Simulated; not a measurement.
# Magnetic state of EuSi2Rh2 from several starts

Wanted: the moments of EuSi2Rh2 and the energy of each order that was tried.

Main program and level: unnamed code; PBEsol with U = 6 eV on Eu f; plane-wave spin-polarised DFT, collinear, default PAW files, self-consistent single point.

### Step 1. Starting point

The structure is tetragonal, space group I4/mmm (No. 139). The conventional cell has a = 4.097 Å, b = 4.097 Å, c = 10.237 Å, α = 90.00°, β = 90.00°, γ = 90.00°. Nearest to Eu lie 10 Si at 3.19 to 3.79 Å and 8 Rh at 3.28 Å. Nearest to Si lie 4 Rh at 2.39 Å and 5 Si at 2.66 to 3.80 Å and 5 Eu at 3.19 to 3.79 Å. Rh has 4 Si at 2.39 Å and 4 Rh at 2.90 Å and 4 Eu at 3.28 Å nearest. Farther neighbours are not listed.

Structure file:

```cif
data_structure
_symmetry_space_group_name_H-M 'I4/mmm'
_symmetry_Int_Tables_number 139
_cell_length_a 4.0975
_cell_length_b 4.0975
_cell_length_c 10.2374
_cell_angle_alpha 90.000
_cell_angle_beta 90.000
_cell_angle_gamma 90.000
_cell_volume 171.88
loop_
_atom_site_label
_atom_site_type_symbol
_atom_site_symmetry_multiplicity
_atom_site_Wyckoff_symbol
_atom_site_fract_x
_atom_site_fract_y
_atom_site_fract_z
_atom_site_occupancy
Eu1 Eu 2 a 0.00000 0.00000 0.00000 1
Si1 Si 4 e 0.50000 0.50000 0.12978 1
Rh1 Rh 4 d 0.00000 0.50000 0.25000 1
```

### Step 2. Start 1: ferro +

The density is converged from the given moments; the state reached depends on that start.

All moments start parallel, the simplest order.

The input, input.yaml:

```yaml
crystal:
  lattice:
    - [-2.0487436857, 2.0487436857, 5.1187180252]
    - [2.0487436857, -2.0487436857, 5.1187180252]
    - [2.0487436857, 2.0487436857, -5.1187180252]
  atoms:
    - { symbol: Eu, position: [0.0, 0.0, 0.0], spin: 7.0 }
    - { symbol: Si, position: [0.62977701, 0.62977701, 0.0] }
    - { symbol: Si, position: [0.37022299, 0.37022299, 0.0] }
    - { symbol: Rh, position: [0.75, 0.25, 0.5] }
    - { symbol: Rh, position: [0.25, 0.75, 0.5] }
magnetization:
  spin_polarized: true
kpoints:
  mp_grid: { grid: [14, 14, 14] }
hamiltonian:
  xc: pbesol
  hubbard:
    sites: [{ species: Eu, l: f, u_eff: 6.0 }]
    projectors: ortho-atomic
scf:
  occupations: { method: fermi_dirac, width: 0.1 }
  lower_state_search: "off"
checkpoint:
  write: ground.run
  compress: false
  write_wavefunctions: false
  write_every: 100000
```

The run is started by

```
$ dft run input.yaml --threads 4 --pin off --max-ram 8192MiB --backend cpu --events-out ev --progress --plain --runs-dir out
```

Numbers of over 12 decimals in the logs are rounded to 6 here.

Output:

```text
basis.fft_grid_basis auto: the FFT boxes are laid along the combinations [[1, 0, 1], [0, 1, 1], [0, 0, 1]] of the cell's own vectors, 4.097, 4.097 and 5.882 Å long. The dense box has 30×30×40 points. Along the cell's own vectors, as sized, it would have 40×40×40, 1.78 times as many. Of the 16 symmetry operations that the crystal satisfies within crystal.symmetry.tolerance (time reversal apart; of a slab, those that k [...]
Engine: dft, aarch64-unknown-linux-gnu
Pseudopotentials: kind: paw
Pseudopotential: Eu, paw, valence charge 17, recommended cutoff 420 eV (normal), Eu.paw
Pseudopotential: Si, paw, valence charge 4, recommended cutoff 420 eV (normal), Si.paw
Pseudopotential: Rh, paw, valence charge 17, recommended cutoff 420 eV (normal), Rh.paw
Functional definition: PBEsol
  exchange = pbesol_x
  correlation = pbesol_c
Crystal: 5 atoms, lattice volume = 85.940 Å³
Basis set: ecut = 420 eV, 1677 PW (Γ), FFT grids on a1+a3, a2+a3, a3
Bands: 40, of which v1, the nominal top of the filled ones, is band 30 counted from 1 (29 counted from 0)
Symmetry: 16 space group operations
Space group: I4/mmm (ITA 139), of the structure as read, at distance tolerance 4.4e-5 Å
Magnetic group: BNS 139.531 (UNI 1191), of the structure as read, at distance tolerance 4.4e-5 Å
k-points: 244 of 2744
Non-local potential: Eu, projectors of the file, l = 0: 3, l = 1: 2, l = 2: 2, l = 3: 3
Non-local potential: Si, projectors of the file, l = 0: 2, l = 1: 2, l = 2: 2
Non-local potential: Rh, projectors of the file, l = 0: 3, l = 1: 2, l = 2: 2, l = 3: 1
PAW form: soft (Blöchl's): semilocal exchange-correlation on the pseudo side does not see the compensation charge
PAW frozen core: Eu, regenerated for the run's functional, and the local potential with it (the file was generated under x = pbe(κ = 0.804, μ = 0.219515), c = pbe(β = 0.066725))
PAW frozen core: Si, regenerated for the run's functional, and the local potential with it (the file was generated under x = pbe(κ = 0.804, μ = 0.219515), c = pbe(β = 0.066725))
PAW frozen core: Rh, regenerated for the run's functional, and the local potential with it (the file was generated under x = pbe(κ = 0.804, μ = 0.219515), c = pbe(β = 0.066725))
PAW one-centre angular grid: Eu, 590 points (default); XC on 64 Gauss nodes
PAW one-centre angular grid: Si, 110 points (default); XC on 64 Gauss nodes
PAW one-centre angular grid: Rh, 590 points (default); XC on 64 Gauss nodes
Initial density: superposition of atomic densities (chi_scale 0.1, normalization cell)
Starting moments: Σ|m| = 7 μB on 1 of 5 sites
Initial wavefunctions: pseudopotential atomic-orbital guess
Functional: x = pbesol(κ = 0.804, μ = 0.123457), c = pbesol(β = 0.046)
SCF iter   1: F=—  HF=-22589.831535 eV  |F-HF|=—  |Δ(HF+E_count)|=         —  Δρ=2.26e-1 (↑2.26e-1 ↓1.75e-1)  dr2=1.51e1  dr2_m=2.93e1  M=7.398 μB ∫|m|=7.634 μB  β_m=1.00  ethr=3.10e-3  ⟨swp⟩=6.4  Hψ=76567  notcnv=0
preconditioner: auto → Kerker (q_TF=auto, 2.563 Å⁻¹)  [metal: Δε(μ)=0.001 eV  Ē_g=9.649 eV  σ=0.100 eV  W_gap=0.00  n_scr=32 (ndim 8)  ℏωp=25.6 eV  f_vac=0.000  D(μ)=1.78/eV (n_scr^D=10)]
spin=Collinear: Kerker preconditioning applied to the charge; magnetization (m = ρ↑ − ρ↓) channel mixes plain (no charge-response kernel on spin).
SCF iter   2: F=—  HF=-22580.958908 eV  |F-HF|=—  |Δ(HF+E_count)|=    8.87e0  Δρ=4.15e-2 (↑4.15e-2 ↓2.62e-2)  dr2=1.75e0  dr2_m=5.08e-1  M=7.204 μB ∫|m|=7.373 μB  β_m=1.00  ethr=3.10e-3  ⟨swp⟩=3.6  Hψ=47955  notcnv=0  defer=1429
SCF iter   3: F=—  HF=-22583.866656 eV  |F-HF|=—  |Δ(HF+E_count)|=    2.91e0  Δρ=1.34e-2 (↑1.34e-2 ↓9.55e-3)  dr2=3.44e-1  dr2_m=1.34e-2  M=7.136 μB ∫|m|=7.246 μB  β_m=1.00  ethr=2.96e-3  ⟨swp⟩=3.8  Hψ=36701  notcnv=0  defer=1443
SCF iter   4: F=—  HF=-22586.540493 eV  |F-HF|=—  |Δ(HF+E_count)|=    2.67e0  Δρ=4.17e-3 (↑3.85e-3 ↓4.17e-3)  dr2=4.61e-2  dr2_m=6.67e-3  M=7.102 μB ∫|m|=7.193 μB  β_m=0.30  ethr=5.83e-4  ⟨swp⟩=2.9  Hψ=36458  notcnv=0  defer=1224
SCF iter   5: F=—  HF=-22588.326005 eV  |F-HF|=—  |Δ(HF+E_count)|=    1.79e0  Δρ=4.50e-3 (↑4.16e-3 ↓4.50e-3)  dr2=8.51e-3  dr2_m=1.22e-2  M=7.093 μB ∫|m|=7.179 μB  β_m=0.30  ethr=7.81e-5  ⟨swp⟩=2.5  Hψ=35497  notcnv=0  defer=1234
Mixer restart at iter 5: flushing history
spin-set hold released at iteration 5 (site moments contracting): the magnetisation degrees of freedom join the quasi-Newton model from the next iteration; the mixer history was flushed
SCF iter   6: F=—  HF=-22588.984604 eV  |F-HF|=—  |Δ(HF+E_count)|=   6.59e-1  Δρ=4.45e-3 (↑3.45e-3 ↓4.45e-3)  dr2=6.36e-3  dr2_m=1.09e-2  M=7.090 μB ∫|m|=7.174 μB  β_m=0.64  ethr=1.44e-5  ⟨swp⟩=2.4  Hψ=33023  notcnv=0  defer=1234
SCF iter   7: F=—  HF=-22589.619489 eV  |F-HF|=—  |Δ(HF+E_count)|=   6.35e-1  Δρ=4.33e-3 (↑4.33e-3 ↓1.10e-3)  dr2=8.93e-3  dr2_m=5.65e-3  M=7.073 μB ∫|m|=7.148 μB  β_m=0.66  ethr=1.08e-5  ⟨swp⟩=3.0  Hψ=44510  notcnv=0  defer=1234
SCF iter   8: F=—  HF=-22589.618069 eV  |F-HF|=—  |Δ(HF+E_count)|=   1.42e-3  Δρ=7.63e-4 (↑4.15e-4 ↓7.63e-4)  dr2=6.73e-4  dr2_m=1.79e-4  M=7.085 μB ∫|m|=7.162 μB  β_m=0.68  ethr=1.08e-5  ⟨swp⟩=2.1  Hψ=31646  notcnv=0  defer=1225
SCF iter   9: F=—  HF=-22589.618307 eV  |F-HF|=—  |Δ(HF+E_count)|=   2.39e-4  Δρ=3.91e-4 (↑3.91e-4 ↓3.02e-4)  dr2=3.09e-4  dr2_m=7.37e-5  M=7.083 μB ∫|m|=7.160 μB  β_m=0.76  ethr=1.14e-6  ⟨swp⟩=2.4  Hψ=31871  notcnv=0  defer=1224
SCF iter  10: F=—  HF=-22589.618331 eV  |F-HF|=—  |Δ(HF+E_count)|=   2.41e-5  Δρ=1.90e-4 (↑1.90e-4 ↓1.59e-4)  dr2=8.46e-5  dr2_m=8.98e-6  M=7.084 μB ∫|m|=7.161 μB  β_m=0.67  ethr=5.24e-7  ⟨swp⟩=2.2  Hψ=27144  notcnv=0  defer=1224
SCF iter  11: F=—  HF=-22589.618322 eV  |F-HF|=—  |Δ(HF+E_count)|=   9.73e-6  Δρ=5.05e-5 (↑3.99e-5 ↓5.05e-5)  dr2=2.09e-5  dr2_m=8.77e-8  M=7.085 μB ∫|m|=7.162 μB  β_m=0.83  ethr=1.43e-7  ⟨swp⟩=2.5  Hψ=33151  notcnv=0  defer=1224
SCF iter  12: F=—  HF=-22589.618318 eV  |F-HF|=—  |Δ(HF+E_count)|=   3.38e-6  Δρ=1.63e-5 (↑1.63e-5 ↓1.32e-5)  dr2=1.68e-6  dr2_m=5.39e-8  M=7.085 μB ∫|m|=7.162 μB  β_m=0.91  ethr=3.54e-8  ⟨swp⟩=2.0  Hψ=24787  notcnv=0  defer=1224
SCF iter  13: F=—  HF=-22589.618318 eV  |F-HF|=—  |Δ(HF+E_count)|=   2.63e-7  Δρ=3.84e-6 (↑3.81e-6 ↓3.84e-6)  dr2=1.04e-7  dr2_m=5.92e-10  M=7.085 μB ∫|m|=7.162 μB  β_m=0.96  ethr=2.84e-9  ⟨swp⟩=2.2  Hψ=27081  notcnv=0  defer=1224
SCF iter  14: F=-22589.618318 eV  HF=-22589.618318 eV  |F-HF|=2.10e-9  |Δ(HF+E_count)|=   2.04e-8  Δρ=1.38e-6 (↑1.38e-6 ↓7.86e-7)  dr2=3.25e-9  dr2_m=3.44e-10  M=7.085 μB ∫|m|=7.162 μB  ethr=1.69e-10  ⟨swp⟩=10.8  Hψ=76348  notcnv=0
SCF 1 converged in 14 iterations: F = -22589.618318 eV  dr2 = 3.25e-9
  greatest PAW one-centre occupation: 1.000 electrons in one spin orbital (limit 2), on the Eu atom at site 0 (counted from 0), in its partial waves of l = 0
SCF converged after 14 iterations
Magnetization: 7.0854 μB (33.0427 up, 25.9573 down)
Absolute magnetization: 7.1620 μB (∫|ρ↑−ρ↓|, with the PAW one-centre terms)
Spin contamination: 0.0699 ħ² per cell (⟨S²⟩ above its minimum at these occupations)
Per-site moments (μB) at R_I (Å): [(6.874585, 1.314823), (-0.00373624, 0.985880), (-0.00373624, 0.985880), (-0.00849807, 0.985880), (-0.00849807, 0.985880)]
Free energy (F): -22589.618318 eV
Harris-Foulkes:  -22589.618318 eV  (|F-HF|=2.10e-9)
Internal energy: -22589.559322 eV  (E = F + TS)
E sigma→0 (E₀):  -22589.588820 eV
Entropy (-TS):   -0.058996 eV (-11.799 meV/atom)
Fermi energy:    14.845541 eV
--- Per-component energies (eV) ---
  E_band       = -297.657663
  E_kinetic    = 1589.477901
  E_local      = -6555.634249  (includes V_loc(G=0)·N_el)
  E_nonlocal   = 1241.959146
  E_hartree    = 2540.184438
  E_xc         = -731.208797
  E_vxc        = -858.151997  (∫ρ·V_xc dr)
  E_hubbard    = 0.327613  (on-site DFT+U / exact-exchange correction)
  E_vhub       = -20.089710  (the Hubbard potential's part of the band-sum identity)
  E_paw        = -14335.086810  (= ΣΔE_a)
  E_vpaw       = -775.591183  (= ΣTr[D̂ρ^β])
  E_aug_tail   = 0.001693  (compensation charges beyond the density's cutoff)
  E_ewald      = -6340.782610
  E_core_change = 1.202352  (= ΣΔE_core)
  E_smearing   = -0.058996  (= −TS)
  E_closure    = 0.000000  (closes the sum)
  Σ components = -22589.618318   (vs F -22589.618318, Δ=0.00e0)
Occupation matrices written to <dir>
```

Wall time 48 s (4 threads of Arm Neoverse V1, shared host); peak memory 1.5 GiB.

Site moment by atom:

```
atom  site moment (μB)
 Eu1              6.87
 Si2              0.00
 Si3              0.00
 Rh4             -0.01
 Rh5             -0.01
```

The run ends ferromagnetic, with moments up to 6.87 μB.

### Step 3. Start 2: antiferro q=(0,0,1/2) +−

Wavevectors q are in fractions of the reciprocal vectors of the first cell as typed.

Now an order with opposed moments, at the same cutoff and smearing.

This order needs a doubled cell of 10 atoms.

input.yaml, the sections that differ from step 2:

```yaml
crystal:
  lattice:
    - [-2.0487436857, 2.0487436857, 5.1187180252]
    - [2.0487436857, -2.0487436857, 5.1187180252]
    - [4.0974873714, 4.0974873714, -10.2374360504]
  atoms:
    - { symbol: Eu, position: [0.0, 0.0, 0.0], spin: 7.0 }
    - { symbol: Eu, position: [0.0, 0.0, 0.5], spin: -7.0 }
    - { symbol: Si, position: [0.62977701, 0.62977701, 0.0] }
    - { symbol: Si, position: [0.62977701, 0.62977701, 0.5] }
    - { symbol: Si, position: [0.37022299, 0.37022299, 0.0] }
    - { symbol: Si, position: [0.37022299, 0.37022299, 0.5] }
    - { symbol: Rh, position: [0.75, 0.25, 0.25] }
    - { symbol: Rh, position: [0.75, 0.25, 0.75] }
    - { symbol: Rh, position: [0.25, 0.75, 0.25] }
    - { symbol: Rh, position: [0.25, 0.75, 0.75] }
kpoints:
  mp_grid: { grid: [14, 14, 7] }
# magnetization, hamiltonian, scf, checkpoint: as in step 2
```

Output:

```text
[...]
Crystal: 10 atoms, lattice volume = 171.880 Å³
Basis set: ecut = 420 eV, 3375 PW (Γ), FFT grids on a1+a2+a3, a2, −a1+a2
Bands: 80, of which v1, the nominal top of the filled ones, is band 59 counted from 1 (58 counted from 0)
Symmetry: 8 space group operations
[...]
k-points: 228 of 1372
[...]
Starting moments: Σ|m| = 14 μB on 2 of 10 sites
Starting magnetic order: antiferromagnet; a translation exchanges its spin sublattices: spin-degenerate at every k-point
[...]
SCF iter   1: F=—  HF=-45179.728068 eV  |F-HF|=—  |Δ(HF+E_count)|=         —  Δρ=2.02e-1 (↑2.02e-1 ↓2.02e-1)  dr2=3.05e1  dr2_m=5.87e1  M=0.000 μB ∫|m|=14.963 μB  β_m=1.00  ethr=3.10e-3  ⟨swp⟩=6.0  Hψ=72044  notcnv=0  defer=145
[...]
SCF iter  14: F=-45179.233595 eV  HF=-45179.233595 eV  |F-HF|=2.65e-9  |Δ(HF+E_count)|=   5.62e-8  Δρ=8.16e-7 (↑8.16e-7 ↓8.16e-7)  dr2=4.70e-9  dr2_m=2.07e-10  M=0.000 μB ∫|m|=14.256 μB  ethr=8.47e-11  ⟨swp⟩=15.8  Hψ=93072  notcnv=0
SCF 1 converged in 14 iterations: F = -45179.233595 eV  dr2 = 4.70e-9
[...]
SCF converged after 14 iterations
Magnetization: 0.0000 μB (59.0000 up, 59.0000 down)
Absolute magnetization: 14.2564 μB (∫|ρ↑−ρ↓|, with the PAW one-centre terms)
[...]
Per-site moments (μB) at R_I (Å): [(6.866521, 1.314823), (-6.866521, 1.314823), (-0.00248352, 0.985880), (0.00248352, 0.985880), (-0.00248352, 0.985880), (0.00248352, 0.985880), (-2.548642317966106e-16, 0.985880), (3.2863164447957804e-16, 0.985880), (2.5750637506387986e-16, 0.985880), (-1.7080804491156496e-16, 0.985880)]
Free energy (F): -45179.233595 eV
[...]
Internal energy: -45179.114742 eV  (E = F + TS)
E sigma→0 (E₀):  -45179.174169 eV
Entropy (-TS):   -0.118853 eV (-11.885 meV/atom)
Fermi energy:    14.843632 eV
[...]
Occupation matrices written to <dir>
```

Run time: 1.7 min. Hardware: 4 threads; peak memory 4.3 GiB.

Site moment by atom:

```csv
atom,site moment (μB)
Eu1,6.87
Eu2,-6.87
Si3,0.00
Si4,0.00
Si5,0.00
Si6,0.00
Rh7,0.00
Rh8,0.00
Rh9,0.00
Rh10,0.00
```

The run ends antiferromagnetic, with moments up to 6.87 μB, 0.304 meV an atom above the first run in free energy.

(Continued in part 2 of 2.)

[Logs and program files are shortened in this print: banners, set-up blocks, solver, clock and traceback lines can be left out without a mark of their own.]

[Logs are printed without paths, hosts, clocks, repeated set-up lines and the standing remarks that a program may print on its own settings, such as how far it seeks lower states.]

[Hosts, paths, dates, database ids (printed as entryN), source tags and the programs' standing remarks are cut or masked in the printed files.]

[Where a cell is said to come from a database of computed structures, the database is the Materials Project.]
